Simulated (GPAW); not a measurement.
# Cost against accuracy in the optics of BaF2 (Frankdicksonite), part 2 of 2

How far do the settings move the optical read-outs of BaF2 (Frankdicksonite)?

GPAW 26.7.0; DFT, LDA, plane-wave PAW (GPAW data sets), scalar-relativistic, RPA, optical limit.

So far, electronic dielectric constant ε∞, mean over x, y and z (by symmetry where fewer were run): step 4 (dielectric function, RPA) 2.32.

## Step 8: Scissors of 1.6 eV

Input file df.py:

```python
from gpaw.response.df import DielectricFunction

df = DielectricFunction('full.gpw', frequencies={'type': 'nonlinear', 'domega0': 0.03, 'omega2': 8},
                        ecut=50,
                        eta=0.15,
                        nbands=56,
                        eshift=1.6,
                        txt='df.txt')
for direction in ['x']:
    df.get_dielectric_function(xc='RPA', direction=direction, filename=f'df_{direction}.csv')
```

The run is started by

```bash
> OMP_NUM_THREADS=1 python df.py
```

The program printed:

```text
Using integrator: PointIntegrator
NonLinearFrequencyDescriptor(from 0.000 to 72.254 eV, 509 points)
Nonperiodic BCs:  [False False False]
Using integrator: PointIntegrator
NonLinearFrequencyDescriptor(from 0.000 to 72.254 eV, 509 points)
Nonperiodic BCs:  [False False False]

Calculating chi0 body with:
    Ground state adapter containing:
    Number of spins: 1
    Number of kpoints: 512
    Number of irreducible kpoints: 29
    Number of completely occupied states: 12
    Number of partially occupied states: 12

    Linear response parametrization:
    q_c: [0.0, 0.0, 0.0]
[...]
Calculating chi0 optical extensions with:
    Ground state adapter containing:
    Number of spins: 1
    Number of kpoints: 512
    Number of irreducible kpoints: 29
    Number of completely occupied states: 12
    Number of partially occupied states: 12

    Linear response parametrization:
    Number of frequency points: 509
    Planewave cutoff: 50.0
    Number of bands: 56
    Number of planewaves: 59
    Broadening (eta): 0.15
Integrating chi0 head and wings.

Symmetries of q_c:
    Direct symmetries (Uq -> q): 48
    Indirect symmetries (TUq -> q): 0
In total 48 allowed symmetries.

29 groups of equivalent kpoints. 94.3359375% reduction.

Integral kind: spectral function wings
```

Run time: 13 s. Hardware: 1 thread of Arm Neoverse V1, shared host; peak memory 0.31 GiB.

Read-outs, printed or worked out from the files:

| Item | Value |
| --- | --- |
| electronic dielectric constant ε∞, mean over x, y and z (by symmetry where fewer were run) | 2.178 |
| main peak of Im epsilon, first axis | 11.29 eV |

The Im ε has structure finer than the step of the table below, so its rows give means over 0.5 eV, whole bins alone (the curve runs from 0 to 14.0 eV). Peaks (eV: height): base run 9.68: 3.94, 11.87: 2.34; scissors of 1.6 eV 11.25: 3.90, 13.51: 2.32.

The runs together. The Im ε by photon energy; means over each step:

```
photon energy (eV)  base run  scissors of 1.6 eV
               0.5   0.00139              9.0e-4
               1.0   0.00282             0.00182
               1.5   0.00434             0.00279
               2.0   0.00601             0.00381
               2.5   0.00791             0.00493
               3.0    0.0101             0.00618
               3.5    0.0128             0.00760
               4.0    0.0162             0.00925
               4.5    0.0208              0.0112
               5.0    0.0274              0.0137
               5.5    0.0379              0.0168
               6.0    0.0610              0.0210
               6.5     0.160              0.0269
               7.0     0.411              0.0364
               7.5     0.717              0.0551
               8.0     0.968               0.128
               8.5      1.17               0.376
               9.0      1.82               0.629
               9.5      3.40               0.932
              10.0      3.14                1.09
              10.5      2.87                1.63
              11.0      1.87                3.12
              11.5      1.65                3.33
              12.0      2.09                2.98
              12.5      1.34                2.05
              13.0     0.719                1.56
              13.5     0.564                2.15
```

ε∞ goes from 2.32 to 2.18 and the main peak goes from 9.68 to 11.3 eV, at about the same cost with the bands' step included (this step alone took 13 s, against 13 s).

## Step 9: Scissors of 2 eV

df.py: that of step 8 with these lines changed.

```diff
@@ -6,3 +6,3 @@
                         nbands=56,
-                        eshift=1.6,
+                        eshift=2.0,
                         txt='df.txt')
```

The run is started by

```bash
> OMP_NUM_THREADS=1 python df.py
```

The program printed:

```text
Using integrator: PointIntegrator
NonLinearFrequencyDescriptor(from 0.000 to 72.254 eV, 509 points)
Nonperiodic BCs:  [False False False]
Using integrator: PointIntegrator
NonLinearFrequencyDescriptor(from 0.000 to 72.254 eV, 509 points)
Nonperiodic BCs:  [False False False]

Calculating chi0 body with:
    Ground state adapter containing:
    Number of spins: 1
    Number of kpoints: 512
    Number of irreducible kpoints: 29
    Number of completely occupied states: 12
    Number of partially occupied states: 12

    Linear response parametrization:
    q_c: [0.0, 0.0, 0.0]
[...]
Calculating chi0 optical extensions with:
    Ground state adapter containing:
    Number of spins: 1
    Number of kpoints: 512
    Number of irreducible kpoints: 29
    Number of completely occupied states: 12
    Number of partially occupied states: 12

    Linear response parametrization:
    Number of frequency points: 509
    Planewave cutoff: 50.0
    Number of bands: 56
    Number of planewaves: 59
    Broadening (eta): 0.15
Integrating chi0 head and wings.

Symmetries of q_c:
    Direct symmetries (Uq -> q): 48
    Indirect symmetries (TUq -> q): 0
In total 48 allowed symmetries.

29 groups of equivalent kpoints. 94.3359375% reduction.

Integral kind: spectral function wings
```

Elapsed: 13 s, on 1 thread; peak memory 0.31 GiB.

This step gave:

* electronic dielectric constant ε∞, mean over x, y and z (by symmetry where fewer were run): 2.148
* main peak of Im epsilon, first axis: 11.68 eV

The Im ε has structure finer than the step of the table below, so its rows give means over 0.5 eV, whole bins alone (the curve runs from 0 to 14.0 eV). Peaks (eV: height): base run 9.68: 3.94, 11.87: 2.34; scissors of 2 eV 11.71: 3.92.

The runs together. Table of Im ε by photon energy; means over each step:

```
photon energy (eV)  base run  scissors of 2 eV
               0.5   0.00139            8.2e-4
               1.0   0.00282           0.00165
               1.5   0.00434           0.00252
               2.0   0.00601           0.00345
               2.5   0.00791           0.00444
               3.0    0.0101           0.00555
               3.5    0.0128           0.00679
               4.0    0.0162           0.00822
               4.5    0.0208           0.00991
               5.0    0.0274            0.0120
               5.5    0.0379            0.0145
               6.0    0.0610            0.0178
               6.5     0.160            0.0222
               7.0     0.411            0.0287
               7.5     0.717            0.0392
               8.0     0.968            0.0623
               8.5      1.17             0.162
               9.0      1.82             0.413
               9.5      3.40             0.717
              10.0      3.14             0.970
              10.5      2.87              1.18
              11.0      1.87              1.83
              11.5      1.65              3.40
              12.0      2.09              3.15
              12.5      1.34              2.88
              13.0     0.719              1.88
              13.5     0.564              1.66
```

ε∞ goes from 2.32 to 2.15 and the main peak goes from 9.68 to 11.7 eV, at about the same cost with the bands' step included (this step alone took 13 s, against 13 s).

## Step 10: The ladder

Times include the step that made the bands; memory is that of the last step alone.

Times are for 1 thread of Arm Neoverse V1, shared host. The runs compared:

```
no.                       run  electronic dielectric constant ε∞, mean over x, y and z (by symmetry where fewer were run)  main peak of Im epsilon, first axis (eV)     time  memory (GiB)
  1  dielectric function, RPA                                                                                       2.316                                     9.684  1.8 min          0.31
  2        scissors of 0.4 eV                                                                                       2.278                                     10.08  1.8 min          0.31
  3        scissors of 0.8 eV                                                                                       2.243                                     10.49  1.8 min          0.31
  4        scissors of 1.2 eV                                                                                       2.209                                     10.88  1.8 min          0.31
  5        scissors of 1.6 eV                                                                                       2.178                                     11.29  1.8 min          0.31
  6          scissors of 2 eV                                                                                       2.148                                     11.68  1.8 min          0.31
```

## Step 11: What came out

- electronic dielectric constant ε∞, mean over x, y and z (by symmetry where fewer were run) (RPA): 2.32
- main peak of Im epsilon, first axis: 9.68 eV

ε∞ moves most in “scissors of 2 eV” (-7 %), “scissors of 1.6 eV” (-6 %) and “scissors of 1.2 eV” (-5 %). On the mesh the gap is 6.40 eV and the least direct gap 6.49 eV, so on this mesh the band edges lie at different points. Across the runs of step 10 the electronic dielectric constant ε∞, mean over x, y and z (by symmetry where fewer were run) runs from 2.15 (scissors of 2 eV) to 2.32 (dielectric function, RPA). Excitons and phonon-assisted transitions are missing; LDA gaps are as a rule too small, which pulls the onset down and ε∞ up. Spin-orbit coupling is left out although heavy atoms are present. The sum runs over mesh points, so small or evenly spaced maxima can still be ripples of the mesh. In this version of GPAW the matrix elements of the optical limit are incomplete, which can lower ε − 1 by up to a tenth where first-row anions or d states rule, and shift it by more in d metals.

[Machine, clock and banner lines and Python warnings are left out of the logs.]

[Logs are printed without paths, hosts, clocks, repeated set-up lines and the standing remarks that a program may print on its own settings, such as how far it seeks lower states.]

[Hosts, paths, dates, database ids (printed as entryN), source tags and the programs' standing remarks are cut or masked in the printed files.]
